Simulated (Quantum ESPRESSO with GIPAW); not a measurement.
# B5H9: NMR parameters from first principles

Wanted: NMR shieldings for each site of B5H9.

Calculated with Quantum ESPRESSO with GIPAW 8.0dev (patched build); DFT, PBEsol, plane-wave PAW (pslibrary 1.0.0 recipes), scalar-relativistic, GIPAW; a patched development version of the program.

## 1. Set-up

Symmetry: I4mm, No. 107, tetragonal system. Conventional cell: a = 7.160 Å, b = 7.160 Å, c = 5.380 Å, α = 90.00°, β = 90.00°, γ = 90.00°. Nearest to B lie 3 H at 1.19 to 1.35 Å and 3 B at 1.69 to 1.78 Å. B has 1 H at 1.20 Å and 4 B at 1.69 Å nearest. H has 2 B at 1.35 Å nearest. H has 1 B at 1.20 Å nearest. H has 1 B at 1.19 Å nearest. Farther neighbours are not listed.

The cell is an entry of the Crystallography Open Database; it need not be the form that is stable at ambient conditions.

This structure had its atoms relaxed beforehand (DFT, PBEsol, plane-wave PAW (pslibrary 1.0.0 recipes), Quantum ESPRESSO with GIPAW), starting from the database entry, since shieldings follow bond lengths closely.

## 2. Ground state

First the ground state. The response equations take the occupied wavefunctions as exact, so conv_thr is set much tighter than for an energy. No empty states are asked for: the response is solved without them. The mesh has a spacing of 0.37 Å⁻¹ at most. The PAW files were made with ld1.x from the pslibrary 1.0.0 recipes, with GIPAW reconstruction switched on.

File scf.in:

```
&control
  calculation = 'scf'
  prefix = 'x'
  outdir = './tmp/'
  pseudo_dir = './'
/
&system
  ibrav = 0
  nat = 14
  ntyp = 2
  ecutwfc = 55
  ecutrho = 330
  nbnd = 12
/
&electrons
  conv_thr = 1.0d-10
  mixing_beta = 0.7
  electron_maxstep = 100
/
ATOMIC_SPECIES
  B 10.810 B.pbesol-n-kjpaw_psl.1.0.0-gipaw.UPF
  H 1.008 H.pbesol-kjpaw_psl.1.0.0-gipaw.UPF
CELL_PARAMETERS angstrom
  -3.58000000 3.58000000 2.69000000
  3.58000000 -3.58000000 2.69000000
  3.58000000 3.58000000 -2.69000000
ATOMIC_POSITIONS crystal
  B 0.15651468 -0.01943822 0.17595290
  B -0.01943822 0.80460889 0.82404710
  B 0.80460889 -0.01943822 0.82404710
  B -0.01943822 0.15651468 0.17595290
  B 0.77078803 0.77078803 -0.00000000
  H 0.28298937 0.28298937 0.26696167
  H 0.28298937 0.01602770 0.00000000
  H 0.01602770 0.01602770 0.73303833
  H 0.01602770 0.28298937 0.00000000
  H 0.54851373 0.54851373 -0.00000000
  H 0.29764168 0.95585424 0.34178743
  H 0.95585424 0.61406681 0.65821257
  H 0.61406681 0.95585424 0.65821257
  H 0.95585424 0.29764168 0.34178743
K_POINTS automatic
  4 4 4 0 0 0
```

Started as:

```sh
mpirun -np 4 pw.x -nk 4 -in scf.in > scf.out
```

The program printed:

```text
using ibrav=0 with symmetry is DISCOURAGED, use correct ibrav instead

     bravais-lattice index     =            0
     lattice parameter (alat)  =      10.8341  a.u.
     unit-cell volume          =     930.6255 (a.u.)^3
     number of atoms/cell      =           14
     number of atomic types    =            2
     number of electrons       =        24.00
     number of Kohn-Sham states=           12
     kinetic-energy cutoff     =      55.0000  Ry
     charge density cutoff     =     330.0000  Ry
     scf convergence threshold =      1.0E-10
     mixing beta               =       0.7000
     number of iterations used =            8  plain     mixing
     Exchange-correlation= SLA-PW-PSX-PSC
                           (   1   4  10   8   0   0   0)
[...]
B                 3.00    10.81000     B ( 1.00)
     H                 1.00     1.00800     H ( 1.00)

      8 Sym. Ops. (no inversion) found
[...]
number of k points=    13
[...]
Dense  grid:    94205 G-vectors     FFT dimensions: (  64,  64,  64)

     Smooth grid:    51189 G-vectors     FFT dimensions: (  54,  54,  54)

     Check: negative core charge=   -0.000001

     Initial potential from superposition of free atoms

     starting charge      23.9985, renormalised to      24.0000
     Starting wfcs are   29 randomized atomic wfcs

     Self-consistent Calculation

     iteration #  1     ecut=    55.00 Ry     beta= 0.70
     Davidson diagonalization with overlap
     ethr =  1.00E-02,  avg # of iterations =  2.0

     total energy              =     -66.09886316 Ry
     estimated scf accuracy    <       1.24304629 Ry

     iteration #  2     ecut=    55.00 Ry     beta= 0.70
     Davidson diagonalization with overlap
     ethr =  5.18E-03,  avg # of iterations =  2.0

     total energy              =     -66.33643530 Ry
     estimated scf accuracy    <       0.31361532 Ry

     iteration #  3     ecut=    55.00 Ry     beta= 0.70
     Davidson diagonalization with overlap
     ethr =  1.31E-03,  avg # of iterations =  2.0

     total energy              =     -66.40576336 Ry
     estimated scf accuracy    <       0.00759594 Ry

[...]
total energy              =     -66.40673128 Ry
[...]
iteration # 10     ecut=    55.00 Ry     beta= 0.70
     Davidson diagonalization with overlap
     ethr =  7.67E-12,  avg # of iterations =  4.0

     total energy              =     -66.40673128 Ry
     estimated scf accuracy    <          1.4E-09 Ry

     iteration # 11     ecut=    55.00 Ry     beta= 0.70
     Davidson diagonalization with overlap
     ethr =  5.79E-12,  avg # of iterations =  2.0

     End of self-consistent calculation
     [one-electron energies left out]

!    total energy              =     -66.40673128 Ry
     total all-electron energy =      -257.674905 Ry
     estimated scf accuracy    <          6.9E-11 Ry

     The total energy is the sum of the following terms:
     one-electron contribution =     -28.22177800 Ry
     hartree contribution      =      20.20265611 Ry
     xc contribution           =     -20.66440745 Ry
     ewald contribution        =     -12.78322519 Ry
     one-center paw contrib.   =     -24.93997676 Ry

     convergence has been achieved in  11 iterations
[...]
JOB DONE.
```

Elapsed: 35 s, on 4 MPI ranks of Intel Xeon Platinum 8175M at 2.50GHz (Skylake/Cascade Lake), shared host; peak memory 0.54 GiB; 2.3 min of CPU time.

It converged in 11 cycles to an estimated accuracy of 7e-11 Ry, on 13 irreducible k-points.

## 3. Shieldings

A uniform field breaks periodicity, so gipaw.x applies it as a wave of small q and takes the limit. It solves for the first-order states, builds the induced current and gets the field at each nucleus by Biot–Savart; the PAW spheres add what the smooth waves miss near the nuclei. pawproj makes the reconstruction use the PAW data sets' own projectors.

File nmr.in:

```
&inputgipaw
  job = 'nmr'
  prefix = 'x'
  tmp_dir = './tmp/'
  restart_mode = 'from_scratch'
  verbosity = 'low'
  q_gipaw = 0.01
  spline_ps = .true.
  conv_threshold = 1.0d-11
  use_nmr_macroscopic_shape = .false.
  pawproj(1) = .true.
  pawproj(2) = .true.
/
```

Started as:

```sh
mpirun -np 4 gipaw.x -in nmr.in > nmr.out
```

The program printed:

```text
[banner, memory and clock lines left out]
[a note of our patched build left out]

     Parallelizing q-star over 1 images

     IMPORTANT: XC functional enforced from input :
     Exchange-correlation= PBESOL
                           (   1   4  10   8   0   0   0)
     Any further DFT definition will be discarded
     Please, verify this is what you really want

     Check: negative core charge=   -0.000001
[...]
projs nearly linearly dependent: l=0  n1,n2= 1, 2  s=  0.99970544
[...]
alpha_pv=     23.8119 eV

     spline_ps is .false., expect some extrapolation errors

     q-space interpolation up to    66.00 Rydberg

     GIPAW job: nmr
     NMR macroscopic correction: no
[...]
Computing the magnetic susceptibility     isolve=0    ethr=  0.1000E-10
     Starting from scratch
     k-point #    1 of    13      pool #  1    cpu time:       1.7
[...]
End of magnetic susceptibility calculation

     f-sum rule (1st term):
           -23.7808          0.0000         -0.0000
             0.0000        -23.7808          0.0000
            -0.0000          0.0000        -23.7829

     f-sum rule (2nd term):
             0.0003          0.0000         -0.0000
             0.0000          0.0003         -0.0000
            -0.0000         -0.0000          0.0004

     f-sum rule (should be   -23.7798):
           -23.7805          0.0000         -0.0000
             0.0000        -23.7805         -0.0000
            -0.0000          0.0000        -23.7825

[... susceptibilities left out ...]
     Contributions to the NMR chemical shifts: -------------------------------

     Macroscopic shape contribution in ppm:                    0.00
             0.0000          0.0000          0.0000
             0.0000          0.0000          0.0000
             0.0000          0.0000          0.0000

     Core contribution in ppm:

     Atom  1  B   pos: (  0.000000  0.219744 -0.018241)  core sigma:         164.77
     Atom  2  B   pos: (  1.029135 -0.000000 -0.018241)  core sigma:         164.77
     Atom  3  B   pos: ( -0.000000  1.029135 -0.018241)  core sigma:         164.77
     Atom  4  B   pos: (  0.219744  0.000000 -0.018241)  core sigma:         164.77
     Atom  5  B   pos: (  0.000000  0.000000  0.723310)  core sigma:         164.77
     Atom  6  H   pos: (  0.166701  0.166701  0.140299)  core sigma:           0.00
     Atom  7  H   pos: ( -0.166701  0.166701  0.140299)  core sigma:           0.00
     Atom  8  H   pos: (  0.457738  0.457738 -0.328902)  core sigma:           0.00
     Atom  9  H   pos: (  0.166701 -0.166701  0.140299)  core sigma:           0.00
     Atom 10  H   pos: (  0.000000  0.000000  0.514727)  core sigma:           0.00
     Atom 11  H   pos: (  0.624440 -0.197588  0.427775)  core sigma:           0.00
     Atom 12  H   pos: (  0.197588  0.624440  0.427775)  core sigma:           0.00
     Atom 13  H   pos: (  0.624440  0.197588  0.427775)  core sigma:           0.00
     Atom 14  H   pos: ( -0.197588  0.624440  0.427775)  core sigma:           0.00

     Bare contribution in ppm:

     Atom  1  B   pos: (  0.000000  0.219744 -0.018241)  bare sigma:         -27.60
[...]
Atom  2  B   pos: (  1.029135 -0.000000 -0.018241)  bare sigma:         -27.60
[...]
Atom  3  B   pos: ( -0.000000  1.029135 -0.018241)  bare sigma:         -27.60
[...]
Atom  4  B   pos: (  0.219744  0.000000 -0.018241)  bare sigma:         -27.60
[...]
Atom  5  B   pos: (  0.000000  0.000000  0.723310)  bare sigma:           0.32
[...]
Atom  6  H   pos: (  0.166701  0.166701  0.140299)  bare sigma:          24.94
[...]
Atom  7  H   pos: ( -0.166701  0.166701  0.140299)  bare sigma:          24.94
[...]
Atom  8  H   pos: (  0.457738  0.457738 -0.328902)  bare sigma:          24.94
[...]
Atom  9  H   pos: (  0.166701 -0.166701  0.140299)  bare sigma:          24.94
[...]
Atom 10  H   pos: (  0.000000  0.000000  0.514727)  bare sigma:          23.59
[...]
Atom 11  H   pos: (  0.624440 -0.197588  0.427775)  bare sigma:          19.45
[...]
Atom 12  H   pos: (  0.197588  0.624440  0.427775)  bare sigma:          19.45
[...]
Atom 13  H   pos: (  0.624440  0.197588  0.427775)  bare sigma:          19.45
[...]
Atom 14  H   pos: ( -0.197588  0.624440  0.427775)  bare sigma:          19.45
[...]
Diamagnetic contribution in ppm:

     Atom  1  B   pos: (  0.000000  0.219744 -0.018241)  dia sigma:           3.30
[...]
Atom  2  B   pos: (  1.029135 -0.000000 -0.018241)  dia sigma:           3.30
[...]
Atom  3  B   pos: ( -0.000000  1.029135 -0.018241)  dia sigma:           3.30
[...]
Atom  4  B   pos: (  0.219744  0.000000 -0.018241)  dia sigma:           3.30
[...]
Atom  5  B   pos: (  0.000000  0.000000  0.723310)  dia sigma:           3.36
[...]
Atom  6  H   pos: (  0.166701  0.166701  0.140299)  dia sigma:           0.98
[...]
Atom 11  H   pos: (  0.624440 -0.197588  0.427775)  para sigma:           0.00
[...]
Atom 12  H   pos: (  0.197588  0.624440  0.427775)  para sigma:           0.00
[...]
Atom 13  H   pos: (  0.624440  0.197588  0.427775)  para sigma:           0.00
[...]
Atom 14  H   pos: ( -0.197588  0.624440  0.427775)  para sigma:           0.00
[...]
Paramagnetic US occ-occ contribution in ppm:

     Atom  1  B   pos: (  0.000000  0.219744 -0.018241)  para_oo sigma:          -0.01
[...]
Atom  2  B   pos: (  1.029135 -0.000000 -0.018241)  para_oo sigma:          -0.01
[...]
Atom  3  B   pos: ( -0.000000  1.029135 -0.018241)  para_oo sigma:          -0.01
[...]
Atom  4  B   pos: (  0.219744  0.000000 -0.018241)  para_oo sigma:          -0.01
[...]
Atom  5  B   pos: (  0.000000  0.000000  0.723310)  para_oo sigma:          -0.02
[...]
Atom  6  H   pos: (  0.166701  0.166701  0.140299)  para_oo sigma:           0.00
[...]
Atom  7  H   pos: ( -0.166701  0.166701  0.140299)  para_oo sigma:           0.00
[...]
Atom  8  H   pos: (  0.457738  0.457738 -0.328902)  para_oo sigma:           0.00
[...]
Atom  9  H   pos: (  0.166701 -0.166701  0.140299)  para_oo sigma:           0.00
[...]
Atom 10  H   pos: (  0.000000  0.000000  0.514727)  para_oo sigma:           0.00
[...]
Atom 11  H   pos: (  0.624440 -0.197588  0.427775)  para_oo sigma:           0.00
[...]
Atom 12  H   pos: (  0.197588  0.624440  0.427775)  para_oo sigma:           0.00
[...]
Atom 13  H   pos: (  0.624440  0.197588  0.427775)  para_oo sigma:           0.00
[...]
Atom 14  H   pos: ( -0.197588  0.624440  0.427775)  para_oo sigma:           0.00
[...]
Paramagnetic US L_R Q_R contribution in ppm:

     Atom  1  B   pos: (  0.000000  0.219744 -0.018241)  para_lq sigma:          -2.84
[...]
Atom  2  B   pos: (  1.029135 -0.000000 -0.018241)  para_lq sigma:          -2.84
[...]
Atom  3  B   pos: ( -0.000000  1.029135 -0.018241)  para_lq sigma:          -2.84
[...]
Atom  4  B   pos: (  0.219744  0.000000 -0.018241)  para_lq sigma:          -2.84
[...]
Atom  5  B   pos: (  0.000000  0.000000  0.723310)  para_lq sigma:          -3.04
[...]
Atom  6  H   pos: (  0.166701  0.166701  0.140299)  para_lq sigma:           0.00
[...]
Atom  7  H   pos: ( -0.166701  0.166701  0.140299)  para_lq sigma:           0.00
[...]
Atom  8  H   pos: (  0.457738  0.457738 -0.328902)  para_lq sigma:           0.00
[...]
Atom  9  H   pos: (  0.166701 -0.166701  0.140299)  para_lq sigma:           0.00
[...]
Atom 10  H   pos: (  0.000000  0.000000  0.514727)  para_lq sigma:           0.00
[...]
Atom 11  H   pos: (  0.624440 -0.197588  0.427775)  para_lq sigma:           0.00
[...]
Atom 12  H   pos: (  0.197588  0.624440  0.427775)  para_lq sigma:           0.00
[...]
Atom 13  H   pos: (  0.624440  0.197588  0.427775)  para_lq sigma:           0.00
[...]
Atom 14  H   pos: ( -0.197588  0.624440  0.427775)  para_lq sigma:           0.00
[...]
Total NMR chemical shifts in ppm: ---------------------------------------
     (adopting the Simpson convention for anisotropy and asymmetry)-----------

     Atom  1  B   pos: (  0.000000  0.219744 -0.018241)  Total sigma:         105.63
            95.9788         -0.0000         -0.0000
            -0.0000        118.2647         -9.2698
            -0.0000         41.2750        102.6346

     B       1    anisotropy:     33.95    eta:    0.1475
[...]
Atom  2  B   pos: (  1.029135 -0.000000 -0.018241)  Total sigma:         105.63
[... its tensor is left out ...]
     Atom  3  B   pos: ( -0.000000  1.029135 -0.018241)  Total sigma:         105.63
[... its tensor is left out ...]
     Atom  4  B   pos: (  0.219744  0.000000 -0.018241)  Total sigma:         105.63
[... its tensor is left out ...]
     Atom  5  B   pos: (  0.000000  0.000000  0.723310)  Total sigma:         145.28
           146.8913         -0.0000          0.0000
            -0.0000        146.8913         -0.0000
            -0.0000         -0.0000        142.0677

     B       5    anisotropy:     -4.82    eta:    0.0000
[...]
Atom  6  H   pos: (  0.166701  0.166701  0.140299)  Total sigma:          25.93
            25.4199          3.6137          0.4583
             3.6137         25.4199          0.4583
             0.2723          0.2723         26.9436

     H       6    anisotropy:     -6.18    eta:    0.5657
[...]
Atom  7  H   pos: ( -0.166701  0.166701  0.140299)  Total sigma:          25.93
[... its tensor is left out ...]
     Atom  8  H   pos: (  0.457738  0.457738 -0.328902)  Total sigma:          25.93
[... its tensor is left out ...]
     Atom  9  H   pos: (  0.166701 -0.166701  0.140299)  Total sigma:          25.93
[... its tensor is left out ...]
     Atom 10  H   pos: (  0.000000  0.000000  0.514727)  Total sigma:          24.63
            19.9243         -0.0000         -0.0000
            -0.0000         19.9243          0.0000
             0.0000         -0.0000         34.0457

     H      10    anisotropy:     14.12    eta:    0.0000
[...]
Atom 11  H   pos: (  0.624440 -0.197588  0.427775)  Total sigma:          20.49
            17.9833         -0.0000          0.0000
            -0.0000         26.4359         -0.4823
            -0.0000          1.3745         17.0622

     H      11    anisotropy:      8.94    eta:    0.1580
[...]
Atom 12  H   pos: (  0.197588  0.624440  0.427775)  Total sigma:          20.49
[... its tensor is left out ...]
     Atom 13  H   pos: (  0.624440  0.197588  0.427775)  Total sigma:          20.49
[... its tensor is left out ...]
     Atom 14  H   pos: ( -0.197588  0.624440  0.427775)  Total sigma:          20.49
[... its tensor is left out ...]
```

The job ended after 3 min (4 MPI ranks; peak memory 0.44 GiB; 12 min of CPU time).

[end of part 1 of 2]

[Banner, clock, file and message-heading lines were taken out of the pw.x and gipaw.x logs.]

[Logs are printed without paths, hosts, clocks, repeated set-up lines and the standing remarks that a program may print on its own settings, such as how far it seeks lower states.]

[Hosts, paths, dates, database ids (printed as entryN), source tags and the programs' standing remarks are cut or masked in the printed files.]

[Where no reference line passes its bar on scatter, no shift is given, so a measured shift of this compound may stand uncompared.]
